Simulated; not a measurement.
# BAs under uniaxial strain along [110], part 2 of 3

How do the gap, the valleys and the masses of BAs change under stress along [110]? The cell was relaxed beforehand at this level; its volume lies 0.3 % over that of the starting entry.

DFT r2SCAN, spin-orbit coupling, plane waves, PAW; PAW set soft_1.

So far, gap (eV): step 4 (band edges, strain +0 %) 1.31; step 6 (strain -0.005) 1.27; step 8 (strain 0.005) 1.26.

## (10) Band edges, strain -1 %

input.yaml reads:

```yaml
crystal:
  lattice:
    - [-0.0121610414, 2.379462778, 2.3966479622]
    - [2.379462778, -0.0121610414, 2.3966479622]
    - [2.3673017365, 2.3673017365, 0.0]
  atoms:
    - { symbol: B, position: [0.0004223111, 0.0004223111, -0.0004223111] }
    - { symbol: As, position: [0.7495776889, 0.7495776889, 0.7504223111] }
kpoints:
  mp_grid: { grid: [8, 8, 8] }
hamiltonian:
  xc: r2scan
  pseudopotentials: { kind: paw_fr, paw: { folder: soft_1 } }
scf:
  occupations: { method: gaussian, width: 0.01 }
  n_extra_bands: 16
output:
  eigenvalues: true
  eigenstates:
    kpoints:
      - [0.000442499, 0.397542331, 0.39798483]
      - [0.000427015, 0.400571957, 0.400998972]
      - [0.003472125, 0.397526847, 0.400998972]
      - [0.003494006, 0.400593838, 0.39798483]
      - [0.002573819, 0.399673652, 0.402247471]
      - [-0.001710719, 0.399695549, 0.39798483]
      - [0.002589291, 0.401842342, 0.40011615]
      - [-0.001726191, 0.397526859, 0.40011615]
      [... 151 more points cut here ...]
magnetization:
  noncollinear: true
  spin_orbit: true
checkpoint:
  read: start.run
  write: ck
  compress: false
  write_wavefunctions: false
  write_every: 100000
```

Command:

```
dft run input.yaml --threads 4 --pin off --max-ram 9216MiB --backend cpu --events-out ev --progress --plain --runs-dir out
```

Numbers of over 12 decimals in the logs are rounded to 6 here.

What it wrote:

```text
[...]
Crystal: 2 atoms, lattice volume = 27.138 Å³
Basis set: ecut = 500 eV, 705 PW (Γ), exchange–correlation on 100×100×100 points (64 copies of the dense FFT grid, shifted against one another)
Bands: 34, of which v1, the nominal top of the filled ones, is band 18 counted from 1 (17 counted from 0)
Symmetry: 4 space group operations + 4 with time reversal
[...]
k-point 0: bands = [... 14 lower, 10.7124, 10.7124, 10.7893, 10.7893, 13.9621, 13.9621, 14.1620, 14.1620, ... 12 higher]
  k-point 1: bands = [... 14 lower, 10.1156, 10.1217, 10.2537, 10.2554, 14.3008, 14.3122, 14.6381, 14.6484, ... 12 higher]
  k-point 2: bands = [... 14 lower, 9.3432, 9.3449, 9.4885, 9.4904, 13.9883, 13.9891, 15.5175, 15.5211, ... 12 higher]
  k-point 94: bands = [... 14 lower, 6.2901, 6.2901, 6.4994, 6.4994, 12.2659, 12.2659, 12.5141, 12.5141, ... 12 higher]
[key lines of the parts left out:]
SCF converged after 2 iterations
Magnetization: |M| = 0.0000 μB,  M = (+0.0000, +0.0000, +0.0000) μB
Free energy (F): -5018.340765 eV
Fermi energy:    11.406494 eV
```

Wall time 39 s (4 threads of Intel Xeon at 2.50GHz (Skylake/Cascade Lake), shared host); peak memory 0.64 GiB.

Principal masses from central differences at 0.008 and 0.03 1/Å; none where several bands meet, where no mass tensor could be fitted or where the gap at the point is too small for a parabola. Band extrema:

```tsv
band	point	k1	k2	k3	valleys in the zone	degeneracy	E - E_VBM (eV)	direct gap there (eV)	m1 (m_e)	m2 (m_e)	m3 (m_e)	DOS mass of one valley (m_e)	conductivity mass (m_e)	non-parabolicity (1/eV)
conduction	Γ-X	4.00e-4	0.3975	0.398	4	2	1.222	5.366	0.208	0.209	1.06	0.359	0.285	-
conduction	Γ-X	0.4004	0.4004	0	2	2	1.312	5.368	0.184	0.241	1.12	0.368	0.287	-
valence	Γ	0	0	0	1	2	0	3.173	0.136	0.219	0.531	0.251	0.217	-
```

The gap is 1.222 eV, -84 meV against the first member of the series.

## (11) Cell, strain +1 %

The cell differs from the one that the last finished run ended in (a 3.377 → 3.386 Å, b 3.377 → 3.386 Å, c 3.348 → 3.416 Å, α 60.3 → 59.7°, β 60.3 → 59.7°).

input.yaml, the sections that differ from step 10:

```yaml
crystal:
  lattice:
    - [0.0121610414, 2.4029649726, 2.3857797884]
    - [2.4029649726, 0.0121610414, 2.3857797884]
    - [2.4151260141, 2.4151260141, 0.0]
  atoms:
    - { symbol: B, position: [0.0, 0.0, 0.0] }
    - { symbol: As, position: [0.75, 0.75, 0.75] }
scf:
  occupations: { method: gaussian, width: 0.02 }
output:
  forces: true
  stress: true
  eigenvalues: true
relax:
  adjacent_minimum: "off"
  f_tol: 0.001
  max_steps: 60
# kpoints, hamiltonian, magnetization: as in step 10
# checkpoint: removed
```

What it wrote:

```text
[...]
Crystal: 2 atoms, lattice volume = 27.551 Å³
Basis set: ecut = 500 eV, 721 PW (Γ), exchange–correlation on 100×100×100 points (64 copies of the dense FFT grid, shifted against one another)
Bands: 26, of which v1, the nominal top of the filled ones, is band 18 counted from 1 (17 counted from 0)
[...]
k-point 94: bands = [... 14 lower, 6.0291, 6.0291, 6.2314, 6.2314, 11.9315, 11.9315, 12.1640, 12.1640, ... 4 higher]
--- Relaxed structure (4 steps of the walk, 4 accepted, 0 SCFs on fresh bases) ---
  F+E_penalty+E_count = -5018.34088876 eV   max|allowed force component| = 6.021e-5 eV/Å
  atoms:
    - { symbol: B, position: [-0.000399814, -0.000399814, 0.000399814] }
    - { symbol: As, position: [0.750400, 0.750400, 0.749600] }
[key lines of the parts left out:]
SCF converged after 2 iterations
Magnetization: |M| = 0.0000 μB,  M = (+0.0000, +0.0000, +0.0000) μB
Free energy (F): -5018.340889 eV
Fermi energy:    11.152996 eV
P = ⅓ Tr σ = -1.0342 GPa (-10.342 kbar)
```

The job ended after 88 s (4 threads; peak memory 0.65 GiB).

With a free strain of -0.02 % and -0.23 %, built into this cell, the stress on the free axes is gone.

## (12) Band edges, strain +1 %

input.yaml reads:

```yaml
crystal:
  lattice:
    - [0.0121610414, 2.4029649726, 2.3857797884]
    - [2.4029649726, 0.0121610414, 2.3857797884]
    - [2.4151260141, 2.4151260141, 1.0e-10]
  atoms:
    - { symbol: B, position: [-0.0003998143, -0.0003998143, 0.0003998143] }
    - { symbol: As, position: [0.7503998143, 0.7503998143, 0.7496001857] }
kpoints:
  mp_grid: { grid: [8, 8, 8] }
hamiltonian:
  xc: r2scan
  pseudopotentials: { kind: paw_fr, paw: { folder: soft_1 } }
scf:
  occupations: { method: gaussian, width: 0.01 }
  n_extra_bands: 16
output:
  eigenvalues: true
  eigenstates:
    kpoints:
      - [-0.000443056, 0.397085712, 0.396642656]
      - [-0.000427572, 0.400145262, 0.39971769]
      - [0.002616494, 0.397101196, 0.39971769]
      - [0.002594613, 0.400123381, 0.396642656]
      - [0.001731322, 0.399260089, 0.400991411]
      - [-0.002595535, 0.399238191, 0.396642656]
      - [0.00171585, 0.401397097, 0.398817033]
      - [-0.002580063, 0.397101184, 0.398817033]
      [... 151 more points cut here ...]
magnetization:
  noncollinear: true
  spin_orbit: true
checkpoint:
  read: start.run
  write: ck
  compress: false
  write_wavefunctions: false
  write_every: 100000
```

What it wrote:

```text
[...]
Crystal: 2 atoms, lattice volume = 27.551 Å³
Basis set: ecut = 500 eV, 721 PW (Γ), exchange–correlation on 100×100×100 points (64 copies of the dense FFT grid, shifted against one another)
Bands: 34, of which v1, the nominal top of the filled ones, is band 18 counted from 1 (17 counted from 0)
Symmetry: 4 space group operations + 4 with time reversal
[...]
k-point 0: bands = [... 14 lower, 10.4858, 10.4858, 10.5432, 10.5432, 13.7175, 13.7175, 13.8834, 13.8834, ... 12 higher]
  k-point 1: bands = [... 14 lower, 9.9283, 9.9333, 10.0673, 10.0688, 14.0747, 14.0892, 14.4017, 14.4264, ... 12 higher]
  k-point 2: bands = [... 14 lower, 9.1844, 9.1855, 9.3301, 9.3319, 13.7935, 13.7944, 15.2705, 15.2761, ... 12 higher]
  k-point 94: bands = [... 14 lower, 6.0291, 6.0291, 6.2314, 6.2314, 11.9315, 11.9315, 12.1640, 12.1640, ... 12 higher]
[key lines of the parts left out:]
SCF converged after 2 iterations
Magnetization: |M| = 0.0000 μB,  M = (+0.0000, +0.0000, +0.0000) μB
Free energy (F): -5018.340889 eV
Fermi energy:    11.153081 eV
```

Run time: 42 s. Hardware: 4 threads; peak memory 0.64 GiB; 2.4 min of CPU time.

Principal masses from central differences at 0.008 and 0.03 1/Å; none where several bands meet, where no mass tensor could be fitted or where the gap at the point is too small for a parabola. Band extrema:

```tsv
band	point	k1	k2	k3	valleys in the zone	degeneracy	E - E_VBM (eV)	direct gap there (eV)	m1 (m_e)	m2 (m_e)	m3 (m_e)	DOS mass of one valley (m_e)	conductivity mass (m_e)	non-parabolicity (1/eV)
conduction	Γ-X	-4.00e-4	0.3971	0.3966	4	2	1.313	5.337	0.208	0.209	1.07	0.36	0.286	-
conduction	Γ-X	0.3992	0.3992	0	2	2	1.207	5.278	0.188	0.239	1.1	0.366	0.288	-
valence	Γ	0	0	0	1	2	0	3.174	0.178	0.214	0.277	0.219	0.216	-
```

The gap is 1.207 eV, -100 meV against the first member of the series.

## (13) Cell, strain -1.5 %

The cell differs from the one that the last finished run ended in (a 3.386 → 3.375 Å, b 3.386 → 3.375 Å, c 3.416 → 3.331 Å, α 59.7 → 60.4°, β 59.7 → 60.4°, γ 59.9 → 60.1°).

input.yaml, the sections that differ from step 12:

```yaml
crystal:
  lattice:
    - [-0.0182415621, 2.3735872293, 2.3993650056]
    - [2.3735872293, -0.0182415621, 2.3993650056]
    - [2.3553456672, 2.3553456672, 0.0]
  atoms:
    - { symbol: B, position: [0.0, 0.0, 0.0] }
    - { symbol: As, position: [0.75, 0.75, 0.75] }
scf:
  occupations: { method: gaussian, width: 0.02 }
output:
  forces: true
  stress: true
  eigenvalues: true
relax:
  adjacent_minimum: "off"
  f_tol: 0.001
  max_steps: 60
# kpoints, hamiltonian, magnetization: as in step 12
# checkpoint: removed
```

What it wrote:

```text
[...]
Crystal: 2 atoms, lattice volume = 27.034 Å³
Basis set: ecut = 500 eV, 701 PW (Γ), exchange–correlation on 100×100×100 points (64 copies of the dense FFT grid, shifted against one another)
Bands: 26, of which v1, the nominal top of the filled ones, is band 18 counted from 1 (17 counted from 0)
[...]
k-point 94: bands = [... 14 lower, 6.3237, 6.3237, 6.6039, 6.6039, 12.2978, 12.2978, 12.6602, 12.6602, ... 4 higher]
--- Relaxed structure (4 steps of the walk, 4 accepted, 0 SCFs on fresh bases) ---
  F+E_penalty+E_count = -5018.33719804 eV   max|allowed force component| = 9.871e-5 eV/Å
  atoms:
    - { symbol: B, position: [0.000641955, 0.000641955, -0.000641955] }
    - { symbol: As, position: [0.749358, 0.749358, 0.750642] }
[key lines of the parts left out:]
SCF converged after 2 iterations
Magnetization: |M| = 0.0000 μB,  M = (+0.0000, +0.0000, +0.0000) μB
Free energy (F): -5018.337198 eV
Fermi energy:    11.471323 eV
P = ⅓ Tr σ = 1.6759 GPa (16.759 kbar)
```

It took 76 s on 4 threads; peak memory 0.64 GiB.

With a free strain of +0.03 % and +0.34 %, built into this cell, the stress on the free axes is gone.

## (14) Band edges, strain -1.5 %

input.yaml reads:

```yaml
crystal:
  lattice:
    - [-0.0182415621, 2.3735872293, 2.3993650056]
    - [2.3735872293, -0.0182415621, 2.3993650056]
    - [2.3553456672, 2.3553456672, 0.0]
  atoms:
    - { symbol: B, position: [0.0006419554, 0.0006419554, -0.0006419554] }
    - { symbol: As, position: [0.7493580446, 0.7493580446, 0.7506419554] }
kpoints:
  mp_grid: { grid: [8, 8, 8] }
hamiltonian:
  xc: r2scan
  pseudopotentials: { kind: paw_fr, paw: { folder: soft_1 } }
scf:
  occupations: { method: gaussian, width: 0.01 }
  n_extra_bands: 16
output:
  eigenvalues: true
  eigenstates:
    kpoints:
      - [0.000663542, 0.397677467, 0.398341009]
      - [0.000640316, 0.400699612, 0.401339929]
      - [0.003685687, 0.397654241, 0.401339929]
      - [0.003718509, 0.400732433, 0.398341009]
      - [0.002784098, 0.399798023, 0.402582122]
      - [-0.00148986, 0.399830869, 0.398341009]
      - [0.002807307, 0.401974634, 0.400461565]
      - [-0.001513068, 0.397654259, 0.400461565]
      [... 151 more points cut here ...]
magnetization:
  noncollinear: true
  spin_orbit: true
checkpoint:
  read: start.run
  write: ck
  compress: false
  write_wavefunctions: false
  write_every: 100000
```

What it wrote:

```text
[...]
Crystal: 2 atoms, lattice volume = 27.034 Å³
Basis set: ecut = 500 eV, 701 PW (Γ), exchange–correlation on 100×100×100 points (64 copies of the dense FFT grid, shifted against one another)
Bands: 34, of which v1, the nominal top of the filled ones, is band 18 counted from 1 (17 counted from 0)
Symmetry: 4 space group operations + 4 with time reversal
[...]
k-point 0: bands = [... 14 lower, 10.7563, 10.7563, 10.8786, 10.8786, 13.9947, 13.9947, 14.2225, 14.2225, ... 12 higher]
  k-point 1: bands = [... 14 lower, 10.1615, 10.1711, 10.3011, 10.3028, 14.3546, 14.3710, 14.6708, 14.6826, ... 12 higher]
  k-point 2: bands = [... 14 lower, 9.3811, 9.3837, 9.5313, 9.5331, 14.0388, 14.0399, 15.5681, 15.5727, ... 12 higher]
  k-point 94: bands = [... 14 lower, 6.3237, 6.3237, 6.6039, 6.6039, 12.2978, 12.2978, 12.6602, 12.6602, ... 12 higher]
[key lines of the parts left out:]
SCF converged after 2 iterations
Magnetization: |M| = 0.0000 μB,  M = (+0.0000, +0.0000, +0.0000) μB
Free energy (F): -5018.337198 eV
Fermi energy:    11.471485 eV
```

Run time: 38 s. Hardware: 4 threads; peak memory 0.64 GiB; 2.1 min of CPU time.

Principal masses from central differences at 0.008 and 0.03 1/Å; none where several bands meet, where no mass tensor could be fitted or where the gap at the point is too small for a parabola. Band extrema:

```tsv
band	point	k1	k2	k3	valleys in the zone	degeneracy	E - E_VBM (eV)	direct gap there (eV)	m1 (m_e)	m2 (m_e)	m3 (m_e)	DOS mass of one valley (m_e)	conductivity mass (m_e)	non-parabolicity (1/eV)
conduction	Γ-X	7.00e-4	0.3977	0.3983	4	2	1.173	5.37	0.208	0.209	1.06	0.359	0.285	-
conduction	Γ-X	0.4038	0.4038	0	2	2	1.3	5.357	0.173	0.266	1.2	0.381	0.29	-
valence	Γ	0	0	0	1	2	0	3.116	0.13	0.219	0.676	0.268	0.218	-
```

The gap is 1.173 eV, -133 meV against the first member of the series.

## (15) Cell, strain +1.5 %

The cell differs from the one that the last finished run ended in (a 3.375 → 3.388 Å, b 3.375 → 3.388 Å, c 3.331 → 3.432 Å, α 60.4 → 59.6°, β 60.4 → 59.6°, γ 60.1 → 59.9°).

input.yaml, the sections that differ from step 14:

```yaml
crystal:
  lattice:
    - [0.0182415621, 2.4088405213, 2.383062745]
    - [2.4088405213, 0.0182415621, 2.383062745]
    - [2.4270820834, 2.4270820834, 0.0]
  atoms:
    - { symbol: B, position: [0.0, 0.0, 0.0] }
    - { symbol: As, position: [0.75, 0.75, 0.75] }
scf:
  occupations: { method: gaussian, width: 0.02 }
output:
  forces: true
  stress: true
  eigenvalues: true
relax:
  adjacent_minimum: "off"
  f_tol: 0.001
  max_steps: 60
# kpoints, hamiltonian, magnetization: as in step 14
# checkpoint: removed
```

What it wrote:

```text
[...]
Crystal: 2 atoms, lattice volume = 27.654 Å³
Basis set: ecut = 500 eV, 721 PW (Γ), exchange–correlation on 100×100×108 points (64 copies of the dense FFT grid, shifted against one another)
Bands: 26, of which v1, the nominal top of the filled ones, is band 18 counted from 1 (17 counted from 0)
[...]
k-point 94: bands = [... 14 lower, 5.9354, 5.9354, 6.1987, 6.1987, 11.7984, 11.7984, 12.1325, 12.1325, ... 4 higher]
--- Relaxed structure (4 steps of the walk, 4 accepted, 0 SCFs on fresh bases) ---
  F+E_penalty+E_count = -5018.33761402 eV   max|allowed force component| = 8.867e-5 eV/Å
  atoms:
    - { symbol: B, position: [-0.00059134, -0.00059134, 0.00059134] }
    - { symbol: As, position: [0.750591, 0.750591, 0.749409] }
[key lines of the parts left out:]
SCF converged after 2 iterations
Magnetization: |M| = 0.0000 μB,  M = (+0.0000, +0.0000, +0.0000) μB
Free energy (F): -5018.337614 eV
Fermi energy:    11.085762 eV
P = ⅓ Tr σ = -1.5282 GPa (-15.282 kbar)
```

Wall time 93 s (4 threads); peak memory 0.64 GiB; 4.1 min of CPU time.

With a free strain of -0.03 % and -0.34 %, built into this cell, the stress on the free axes is gone.

## (16) Band edges, strain +1.5 %

input.yaml reads:

```yaml
crystal:
  lattice:
    - [0.0182415621, 2.4088405213, 2.383062745]
    - [2.4088405213, 0.0182415621, 2.383062745]
    - [2.4270820834, 2.4270820834, 0.0]
  atoms:
    - { symbol: B, position: [-0.0005913399, -0.0005913399, 0.0005913399] }
    - { symbol: As, position: [0.7505913399, 0.7505913399, 0.7494086601] }
kpoints:
  mp_grid: { grid: [8, 8, 8] }
hamiltonian:
  xc: r2scan
  pseudopotentials: { kind: paw_fr, paw: { folder: soft_1 } }
scf:
  occupations: { method: gaussian, width: 0.01 }
  n_extra_bands: 16
output:
  eigenvalues: true
  eigenstates:
    kpoints:
      - [-0.000664764, 0.396990499, 0.396325735]
      - [-0.000641538, 0.40005753, 0.399415992]
      - [0.002402267, 0.397013725, 0.399415992]
      - [0.002369446, 0.400024709, 0.396325735]
      - [0.001520378, 0.399175641, 0.400696018]
      - [-0.002817059, 0.399142794, 0.396325735]
      - [0.00149717, 0.401304728, 0.398510877]
      - [-0.002793851, 0.397013707, 0.398510877]
      [... 151 more points cut here ...]
magnetization:
  noncollinear: true
  spin_orbit: true
checkpoint:
  read: start.run
  write: ck
  compress: false
  write_wavefunctions: false
  write_every: 100000
```

What it wrote:

```text
[...]
Crystal: 2 atoms, lattice volume = 27.654 Å³
Basis set: ecut = 500 eV, 721 PW (Γ), exchange–correlation on 100×100×108 points (64 copies of the dense FFT grid, shifted against one another)
Bands: 34, of which v1, the nominal top of the filled ones, is band 18 counted from 1 (17 counted from 0)
Symmetry: 4 space group operations + 4 with time reversal
[...]
k-point 0: bands = [... 14 lower, 10.4224, 10.4224, 10.5022, 10.5022, 13.6343, 13.6343, 13.7909, 13.7909, ... 12 higher]
  k-point 1: bands = [... 14 lower, 9.8807, 9.8877, 10.0216, 10.0229, 14.0133, 14.0368, 14.3117, 14.3500, ... 12 higher]
  k-point 2: bands = [... 14 lower, 9.1426, 9.1441, 9.2941, 9.2957, 13.7464, 13.7478, 15.1933, 15.2019, ... 12 higher]
  k-point 94: bands = [... 14 lower, 5.9354, 5.9354, 6.1987, 6.1987, 11.7984, 11.7984, 12.1325, 12.1325, ... 12 higher]
[key lines of the parts left out:]
SCF converged after 2 iterations
Magnetization: |M| = 0.0000 μB,  M = (+0.0000, +0.0000, +0.0000) μB
Free energy (F): -5018.337614 eV
Fermi energy:    11.085851 eV
```

The job ended after 42 s (4 threads; peak memory 0.65 GiB).

Principal masses from central differences at 0.008 and 0.03 1/Å; none where several bands meet, where no mass tensor could be fitted or where the gap at the point is too small for a parabola. Band extrema:

```tsv
band	point	k1	k2	k3	valleys in the zone	degeneracy	E - E_VBM (eV)	direct gap there (eV)	m1 (m_e)	m2 (m_e)	m3 (m_e)	DOS mass of one valley (m_e)	conductivity mass (m_e)	non-parabolicity (1/eV)
conduction	Γ-X	-7.00e-4	0.397	0.3963	4	2	1.317	5.328	0.208	0.21	1.07	0.36	0.286	-
conduction	Γ-X	0.4018	0.4018	0	2	2	1.152	5.227	0.18	0.258	1.14	0.375	0.291	-
valence	Γ	0	0	0	1	2	0	3.132	0.186	0.213	0.256	0.217	0.215	-
```

The gap is 1.152 eV, -155 meV against the first member of the series.

## (17) Cell, strain -2 %

The cell differs from the one that the last finished run ended in (a 3.388 → 3.373 Å, b 3.388 → 3.373 Å, c 3.432 → 3.314 Å, α 59.6 → 60.6°, β 59.6 → 60.6°, γ 59.9 → 60.2°).

input.yaml, the sections that differ from step 16:

```yaml
crystal:
  lattice:
    - [-0.0243220828, 2.3677116806, 2.4020820491]
    - [2.3677116806, -0.0243220828, 2.4020820491]
    - [2.3433895978, 2.3433895978, 0.0]
  atoms:
    - { symbol: B, position: [0.0, 0.0, 0.0] }
    - { symbol: As, position: [0.75, 0.75, 0.75] }
scf:
  occupations: { method: gaussian, width: 0.02 }
output:
  forces: true
  stress: true
  eigenvalues: true
relax:
  adjacent_minimum: "off"
  f_tol: 0.001
  max_steps: 60
# kpoints, hamiltonian, magnetization: as in step 16
# checkpoint: removed
```

What it wrote:

```text
[...]
Crystal: 2 atoms, lattice volume = 26.930 Å³
Basis set: ecut = 500 eV, 693 PW (Γ), exchange–correlation on 100×100×100 points (64 copies of the dense FFT grid, shifted against one another)
Bands: 26, of which v1, the nominal top of the filled ones, is band 18 counted from 1 (17 counted from 0)
[...]
k-point 94: bands = [... 14 lower, 6.3547, 6.3547, 6.7137, 6.7137, 12.3286, 12.3286, 12.8101, 12.8101, ... 4 higher]
--- Relaxed structure (4 steps of the walk, 4 accepted, 0 SCFs on fresh bases) ---
  F+E_penalty+E_count = -5018.33212052 eV   max|allowed force component| = 1.328e-4 eV/Å
  atoms:
    - { symbol: B, position: [0.000867234, 0.000867234, -0.000867234] }
    - { symbol: As, position: [0.749133, 0.749133, 0.750867] }
[key lines of the parts left out:]
SCF converged after 2 iterations
Magnetization: |M| = 0.0000 μB,  M = (+0.0000, +0.0000, +0.0000) μB
Free energy (F): -5018.332121 eV
Fermi energy:    11.538959 eV
P = ⅓ Tr σ = 2.2677 GPa (22.677 kbar)
```

Elapsed: 78 s, on 4 threads; peak memory 0.64 GiB.

With a free strain of +0.03 % and +0.46 %, built into this cell, the stress on the free axes is gone.

[end of part 2 of 3]

[Launcher and loader lines and one remark on files are left out of these logs.]

[Logs are printed without paths, hosts, clocks, repeated set-up lines and the standing remarks that a program may print on its own settings, such as how far it seeks lower states.]

[Hosts, paths, dates, database ids (printed as entryN), source tags and the programs' standing remarks are cut or masked in the printed files.]
